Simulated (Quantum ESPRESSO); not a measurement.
# Simulated XPS, UPS and emission spectra of Ga, part 2 of 2

What would valence photoemission of Ga look like, and what sets its shape?

Quantum ESPRESSO 7.5; DFT, PBE, plane waves, ultrasoft GBRV pseudopotentials, scalar-relativistic (the session's first sound run).

So far, pressure (GPa): step 2 (the base run: self-consistent run) 1.30; step 6 (with spin–orbit coupling: self-consistent run) 1.99; step 8 (with PBEsol: self-consistent run) -2.22; step 12 (another volume: self-consistent run) 3.87.

**15. Another volume: bands**

The input, bands.in:

```
&control
  calculation = 'bands'
  prefix = 'pes'
  outdir = './tmp'
  pseudo_dir = './pp'
  verbosity = 'high'
/
&system
  ibrav = 0
  nat = 4
  ntyp = 1
  ecutwfc = 40.0
  ecutrho = 200.0
  occupations = 'smearing'
  nbnd = 50
  smearing = 'fd'
  degauss = 0.00367
/
&electrons
  conv_thr = 2.4e-08
  mixing_beta = 0.5
  electron_maxstep = 120
  diago_full_acc = .true.
/
ATOMIC_SPECIES
Ga 69.7230 ga_pbe_v1.4.uspp.F.UPF
CELL_PARAMETERS angstrom
 2.230935442 -3.778730140 0.000000000
 2.230935442 3.778730140 0.000000000
 0.000000000 0.000000000 4.462857370
ATOMIC_POSITIONS crystal
Ga 0.345100000 0.654900000 0.419000000
Ga 0.154900000 0.845100000 0.919000000
Ga 0.654900000 0.345100000 0.581000000
Ga 0.845100000 0.154900000 0.081000000
K_POINTS crystal
94
 0.00000000 0.00000000 0.00000000 1
 -0.05000000 0.05000000 0.00000000 1
 -0.10000000 0.10000000 0.00000000 1
 -0.15000000 0.15000000 0.00000000 1
 -0.20000000 0.20000000 0.00000000 1
 -0.25000000 0.25000000 0.00000000 1
 ! [... 86 more points ...]
 0.00000000 0.50000000 0.45000000 1
 0.00000000 0.50000000 0.50000000 1
```

Run with:

```bash
OMP_NUM_THREADS=1 mpirun -n 4 pw.x -nk 4 -in bands.in > bands.out
```

Elapsed: 33 s, on 4 MPI ranks of Arm Neoverse V2, shared host.

Electronic bands along the path, in eV, zero at the Fermi level; # counts the bands kept:

```tsv
point	#3	#4	#5	#6	#7	#8	#9	#10
Γ	-3.75	-1.74	-1.63	-0.79	0.94	1.06	1.06	5.31
halfway	-4.13	-2.76	-2.41	-1.94	1.90	2.94	3.41	4.13
Y	-4.14	-3.38	-1.63	-1.52	1.11	1.23	3.51	3.88
halfway	-5.95	-1.56	-1.46	-1.37	1.44	1.50	1.79	2.47
C0	-6.68	-1.05	-1.01	-0.20	0.04	1.09	2.05	2.88
jump to Σ0	-6.68	-1.05	-1.01	-0.20	0.04	1.09	2.05	2.88
halfway	-4.79	-2.84	-1.64	-0.23	1.07	2.33	2.87	3.90
Γ	-3.75	-1.74	-1.63	-0.79	0.94	1.06	1.06	5.31
halfway	-1.25	-1.20	-1.01	-0.48	0.81	1.10	1.84	3.67
Z	0.00	0.00	0.04	0.04	0.07	0.07	2.19	2.19
halfway	-4.22	-4.22	-1.82	-1.82	2.63	2.63	3.60	3.60
A0	-6.13	-6.13	-3.75	-3.75	4.24	4.24	5.28	5.28
jump to E0	-6.13	-6.13	-3.75	-3.75	4.24	4.24	5.28	5.28
halfway	-5.51	-5.51	-3.11	-3.11	1.48	1.48	6.68	6.68
T	-5.49	-5.49	-1.30	-1.30	-0.90	-0.90	6.95	6.95
halfway	-4.82	-4.36	-2.85	-1.13	0.88	1.12	2.98	4.58
Y	-4.14	-3.38	-1.63	-1.52	1.11	1.23	3.51	3.88
jump to Γ	-3.75	-1.74	-1.63	-0.79	0.94	1.06	1.06	5.31
halfway	-3.75	-3.43	-1.71	-1.11	2.08	2.50	2.78	3.35
S	-3.46	-3.46	-1.35	-1.35	0.80	0.80	4.28	4.28
halfway	-4.61	-4.61	-2.04	-2.04	2.01	2.01	3.86	3.86
R	-6.35	-6.35	-1.59	-1.59	0.58	0.58	7.39	7.39
```

Of the bands kept, 6 cross the Fermi level on this path.

**16. Other settings: self-consistent run**

Against step 2, at the same geometry, the cutoff, the density grid and the mixing change.

This step: DFT, PBE, plane waves, ultrasoft GBRV pseudopotentials, scalar-relativistic; changed: ecutwfc = 24, mixing_beta = 0.7, mixing_mode = "TF" (Quantum ESPRESSO 7.5).

Other settings are tried.

The input, scf.in:

```
&control
  calculation = 'scf'
  prefix = 'pes'
  outdir = './tmp'
  pseudo_dir = './pp'
  tprnfor = .true.
  tstress = .true.
/
&system
  ibrav = 0
  nat = 4
  ntyp = 1
  ecutwfc = 24.0
  ecutrho = 120.0
  occupations = 'smearing'
  nbnd = 50
  smearing = 'fd'
  degauss = 0.00367
/
&electrons
  conv_thr = 2.4e-08
  mixing_beta = 0.7
  electron_maxstep = 120
  mixing_mode = 'TF'
  mixing_ndim = 8
/
ATOMIC_SPECIES
Ga 69.7230 ga_pbe_v1.4.uspp.F.UPF
CELL_PARAMETERS angstrom
 2.261500000 -3.830500000 0.000000000
 2.261500000 3.830500000 0.000000000
 0.000000000 0.000000000 4.524000000
ATOMIC_POSITIONS crystal
Ga 0.345100000 0.654900000 0.419000000
Ga 0.154900000 0.845100000 0.919000000
Ga 0.654900000 0.345100000 0.581000000
Ga 0.845100000 0.154900000 0.081000000
K_POINTS automatic
10 10 8 0 0 0
```

Run with:

```bash
OMP_NUM_THREADS=1 mpirun -n 4 pw.x -nk 4 -in scf.in > scf.out
```

It took 44 s on 4 MPI ranks; 3 min of CPU time.

Residual by cycle:

cycle, log10 residual and a bar from the least value:
```
        1        2.7 ##############################
        2        2.0 ############################
        3        0.9 ########################
        4        0.0 #####################
        5       -1.3 #################
        6       -1.3 ##################
        7       -1.9 ################
        8       -4.2 ########
        9       -3.1 ############
       10       -4.9 ######
       11       -6.9
```

The run finished with changed settings (ecutwfc = 24, mixing_beta = 0.7 and mixing_mode = "TF"); it serves as a test.

**17. Other settings: levels for the DOS**

The input, nscf.in:

```
&control
  calculation = 'nscf'
  prefix = 'pes'
  outdir = './tmp'
  pseudo_dir = './pp'
  verbosity = 'high'
/
&system
  ibrav = 0
  nat = 4
  ntyp = 1
  ecutwfc = 24.0
  ecutrho = 120.0
  occupations = 'smearing'
  nbnd = 50
  smearing = 'fd'
  degauss = 0.00367
/
&electrons
  conv_thr = 2.4e-08
  mixing_beta = 0.7
  electron_maxstep = 120
  mixing_mode = 'TF'
  diago_full_acc = .true.
  mixing_ndim = 8
/
ATOMIC_SPECIES
Ga 69.7230 ga_pbe_v1.4.uspp.F.UPF
CELL_PARAMETERS angstrom
 2.261500000 -3.830500000 0.000000000
 2.261500000 3.830500000 0.000000000
 0.000000000 0.000000000 4.524000000
ATOMIC_POSITIONS crystal
Ga 0.345100000 0.654900000 0.419000000
Ga 0.154900000 0.845100000 0.919000000
Ga 0.654900000 0.345100000 0.581000000
Ga 0.845100000 0.154900000 0.081000000
K_POINTS automatic
14 14 12 0 0 0
```

Run with:

```bash
OMP_NUM_THREADS=1 mpirun -n 4 pw.x -nk 4 -in nscf.in > nscf.out
```

It took 80 s on 4 MPI ranks; 5.3 min of CPU time.

The run finished with changed settings (ecutwfc = 24, mixing_beta = 0.7 and mixing_mode = "TF"); it serves as a test.

**18. Projected DOS and spectra**

The input, projwfc.in:

```
&projwfc
  prefix = 'pes'
  outdir = './tmp'
  filpdos = 'pes'
  ngauss = 0
  degauss = 0.00735
  DeltaE = 0.05
  Emin = -19.58
  Emax = 22.42
/
```

Run with:

```bash
OMP_NUM_THREADS=1 mpirun -n 4 projwfc.x -nk 4 -in projwfc.in > projwfc.out
```

The job ended after 4 s (4 MPI ranks; 18 s of CPU time).

The run finished with changed settings (ecutwfc = 24, mixing_beta = 0.7 and mixing_mode = "TF"); it serves as a test.

The two runs compared:

```tsv
quantity	this run	sound run	difference
DOS at the Fermi level (states/eV/cell)	0.8609	0.858	0.00290
```

**19. Other settings: self-consistent run: mixing_beta = 0.2, mixing_mode = "TF" and degauss = 0.01029**

This step: DFT, PBE, plane waves, ultrasoft GBRV pseudopotentials, scalar-relativistic; changed: mixing_beta = 0.2, mixing_mode = "TF", degauss = 0.01029 (Quantum ESPRESSO 7.5).

Some settings are changed to see whether the read-outs move.

Edit scf.in of step 16 so:

```diff
@@ -12,4 +12,4 @@
   ntyp = 1
-  ecutwfc = 24.0
-  ecutrho = 120.0
+  ecutwfc = 40.0
+  ecutrho = 200.0
   occupations = 'smearing'
@@ -17,3 +17,3 @@
   smearing = 'fd'
-  degauss = 0.00367
+  degauss = 0.01029
 /
@@ -21,6 +21,6 @@
   conv_thr = 2.4e-08
-  mixing_beta = 0.7
+  mixing_beta = 0.2
   electron_maxstep = 120
   mixing_mode = 'TF'
-  mixing_ndim = 8
+  mixing_ndim = 4
 /
```

Run with:

```bash
OMP_NUM_THREADS=1 mpirun -n 4 pw.x -nk 4 -in scf.in > scf.out
```

Elapsed: 2.5 min, on 4 MPI ranks; 10 min of CPU time.

This step gave:

| Quantity | Value |
| --- | --- |
| free energy | -22604.0237 eV |
| Fermi energy | 10.40 eV |
| pressure | 1.118 GPa |

Against step 2 (now smearing width 0.14 eV and other mixing), the pressure goes from 1.30 to 1.12 GPa (-14 %) and the free energy moves by -7.1 meV an atom.

**20. Other settings: levels for the DOS: mixing_beta = 0.2, mixing_mode = "TF" and degauss = 0.01029**

Edit nscf.in of step 17 so:

```diff
@@ -11,4 +11,4 @@
   ntyp = 1
-  ecutwfc = 24.0
-  ecutrho = 120.0
+  ecutwfc = 40.0
+  ecutrho = 200.0
   occupations = 'smearing'
@@ -16,3 +16,3 @@
   smearing = 'fd'
-  degauss = 0.00367
+  degauss = 0.01029
 /
@@ -20,3 +20,3 @@
   conv_thr = 2.4e-08
-  mixing_beta = 0.7
+  mixing_beta = 0.2
   electron_maxstep = 120
@@ -24,3 +24,3 @@
   diago_full_acc = .true.
-  mixing_ndim = 8
+  mixing_ndim = 4
 /
```

Run with:

```bash
OMP_NUM_THREADS=1 mpirun -n 4 pw.x -nk 4 -in nscf.in > nscf.out
```

Wall time 2.4 min (4 MPI ranks).

This step gave:

- Fermi energy: 10.43 eV

**21. Projected DOS and spectra: mixing_beta = 0.2, mixing_mode = "TF" and degauss = 0.01029**

Edit projwfc.in of step 18 so:

```diff
@@ -7,4 +7,4 @@
   DeltaE = 0.05
-  Emin = -19.58
-  Emax = 22.42
+  Emin = -19.57
+  Emax = 22.43
 /
```

Run with:

```bash
OMP_NUM_THREADS=1 mpirun -n 4 projwfc.x -nk 4 -in projwfc.in > projwfc.out
```

The job ended after 4.7 s (4 MPI ranks; 21 s of CPU time).

This step gave:

| Property | Result |
| --- | --- |
| DOS at the Fermi level | 0.8558 states/eV/cell |

Simulated valence spectra by photon energy, shown to 13 eV, since a deeper line would dwarf them at some energies; the 100 % can be that line's tail at the edge; this run's widths, added to any smearing of the DOS itself: Gaussian 0.2 eV, Lorentzian 0.2 eV. The intensity by binding energy, zero at the Fermi level; values in % of the maximum within 13 eV:

```tsv
binding energy (eV)	21.2 eV	60 eV	600 eV	1486.7 eV	5414.7 eV
-1.0	1.86	1.66	1.97	3.21	1.85
-0.5	3.72	2.04	2.65	5.00	3.27
0.0	22.8	5.12	8.77	22.3	17.3
0.5	66.7	11.8	22.4	61.0	48.2
1.0	91.9	15.1	29.6	81.2	63.3
1.5	96.9	16.6	32.0	88.4	70.5
2.0	75.8	15.0	27.5	76.3	64.2
2.5	65.2	15.0	26.2	73.8	65.7
3.0	61.4	16.7	27.8	79.6	75.3
3.5	46.6	15.8	24.9	71.5	71.0
4.0	34.5	15.4	22.9	66.1	69.2
4.5	36.5	18.6	27.2	79.8	86.3
5.0	40.8	21.2	30.9	91.0	99.0
5.5	38.5	20.6	29.8	86.5	93.6
6.0	32.8	19.6	27.6	78.9	85.4
6.5	27.2	19.4	26.6	74.6	81.4
7.0	30.3	22.7	30.9	87.0	95.7
7.5	25.8	21.1	28.1	76.4	82.7
8.0	23.5	20.8	27.2	71.6	76.5
8.5	22.9	21.9	28.3	73.3	77.9
9.0	20.9	23.1	29.3	73.7	77.8
9.5	16.7	23.4	28.7	68.5	70.8
10.0	11.4	23.7	27.8	60.5	59.9
10.5	6.24	24.7	27.5	52.2	47.0
11.0	1.80	25.4	26.5	36.2	21.4
11.5	-	30.5	30.7	32.3	7.62
12.0	-	41.8	41.9	42.7	7.84
12.5	-	61.7	61.8	62.1	10.3
```

Maxima picked by a test of local sharpness, so broad peaks and shoulders can be missing; peaks within 0.45 eV of a curve's cut are left out. Valence peaks, by row:

```tsv
photon energy (eV)	binding energy (eV)	height (% of the maximum within 13 eV)	main shell	its share (%)
21.2	6.895	30.82	Ga 4p	96.93
21.2	5.595	38.83	Ga 4p	97.65
21.2	5.045	41.3	Ga 4p	97.7
21.2	4.545	36.65	Ga 4p	97.77
21.2	2.895	62.3	Ga 4p	99.08
21.2	1.295	100	Ga 4p	99.66
60	14.85	13261	Ga 3d	99.99
60	6.945	22.77	Ga 4s	55.02
60	5.695	21.42	Ga 4s	57.05
60	5.045	21.44	Ga 4s	58.41
60	3.045	16.71	Ga 4s	46.79
60	1.545	16.62	Ga 4p	43.34
600	14.85	13251	Ga 3d	99.98
600	9.195	29.63	Ga 4s	45.51
600	8.445	28.45	Ga 4s	47.5
600	6.945	31.02	Ga 4s	53.26
600	5.695	30.67	Ga 4s	52.55
600	5.045	31.2	Ga 4s	52.92
600	2.995	27.9	Ga 4p	47.88
600	1.395	32.1	Ga 4p	67.44
1487	14.85	13185	Ga 3d	99.92
1487	9.145	74.04	Ga 4s	67.94
1487	8.445	73.97	Ga 4s	67.81
1487	6.945	87.58	Ga 4s	70.02
1487	5.695	89.19	Ga 4s	67.08
1487	5.045	91.95	Ga 4s	66.65
1487	4.545	80.18	Ga 4s	66.01
1487	2.995	79.79	Ga 4s	47.5
1487	1.495	88.45	Ga 4p	67.33
5415	14.85	1967	Ga 3d	99.4
5415	9.095	78.05	Ga 4s	88.4
5415	8.945	77.78	Ga 4s	88.14
5415	8.395	78.75	Ga 4s	87.45
5415	6.945	96.43	Ga 4s	87.3
5415	5.695	96.99	Ga 4s	84.69
5415	5.045	100	Ga 4s	84.13
5415	4.545	86.75	Ga 4s	83.76
5415	3.045	75.55	Ga 4s	69.57
5415	1.595	71.15	Ga 4s	50.31
```

Spectra as before, but with a recipe of its own (widths, and in some runs the light), which changes peak heights and what is resolved: Gaussian 0.2 eV, Lorentzian 0.2 eV plus 0 times the binding energy, unpolarised light, analyser at 54.7°, Fermi edge at 20 K; some photon energies differ too.

The two runs compared:

```tsv
quantity	this run	base run	difference
DOS at the Fermi level (states/eV/cell)	0.8558	0.858	-0.00220
```

**22. What came out**

```yaml
least_gap_on_the_mesh_and_the_path: under 0.05 eV or none
strongest_listed_peak_within_13_ev_of_the_zero_at_1486p7_ev: 1.3 eV binding, mostly Ga 4p
strongest_listed_peak_within_13_ev_of_the_zero_at_21p2_ev: 1.3 eV binding, mostly Ga 4p
pbe: no clear gap, highest Al Kα peak within 13 eV at 1.3 eV (Ga 4p)
pbesol: no clear gap, highest Al Kα peak within 13 eV at 1.4 eV (Ga 4p)
volume_x_0p96: no clear gap, highest Al Kα peak within 13 eV at 7.2 eV (Ga 4s)
other_settings_2: no clear gap, highest Al Kα peak within 13 eV at 5.0 eV (Ga 4s)
```

What this shows: Ga is without a gap at the base level, and its valence spectrum changes with photon energy as the shells' cross sections do. At 21.2 eV the valence spectrum has its highest listed peaks within 10.8 eV at 1.3 eV (Ga 4p) and 5.1 eV (Ga 4p). The shell named is the one with most of the intensity, cross sections included, not always the one with most states there. In the main run, from 1486.7 eV towards hard X-rays the Ga 4s share grows by 47 points, as its cross section falls more slowly with photon energy than those of the shells it gains on. At 21.2 eV the area is led by Ga 4p (98 %), at 9251.7 eV by Ga 4s (51 %), since cross sections fall faster with photon energy for shells of higher angular momentum. Kohn–Sham levels aren't quasiparticle energies, so peak positions are approximate. Semilocal functionals underbind filled localised shells, so the Ga 3d peak should lie deeper in a measurement, and spin–orbit coupling splits d and f lines of heavy atoms. Each run has its own recipe for the spectra (widths, photon energies, in some runs the light), so peak heights and places can differ between runs for that reason too.

[Logs are printed without paths, hosts, clocks, repeated set-up lines and the standing remarks that a program may print on its own settings, such as how far it seeks lower states.]

[Hosts, paths, dates, database ids (printed as entryN), source tags and the programs' standing remarks are cut or masked in the printed files.]

[Maps of the electrostatic potential energy from the unnamed code leave out the sawtooth potential of an applied field or a dipole correction, so their vacuum need not be flat; work functions include it.]

[Peak lists hold at most the 14 tallest peaks of each spectrum; further lines can be left out.]
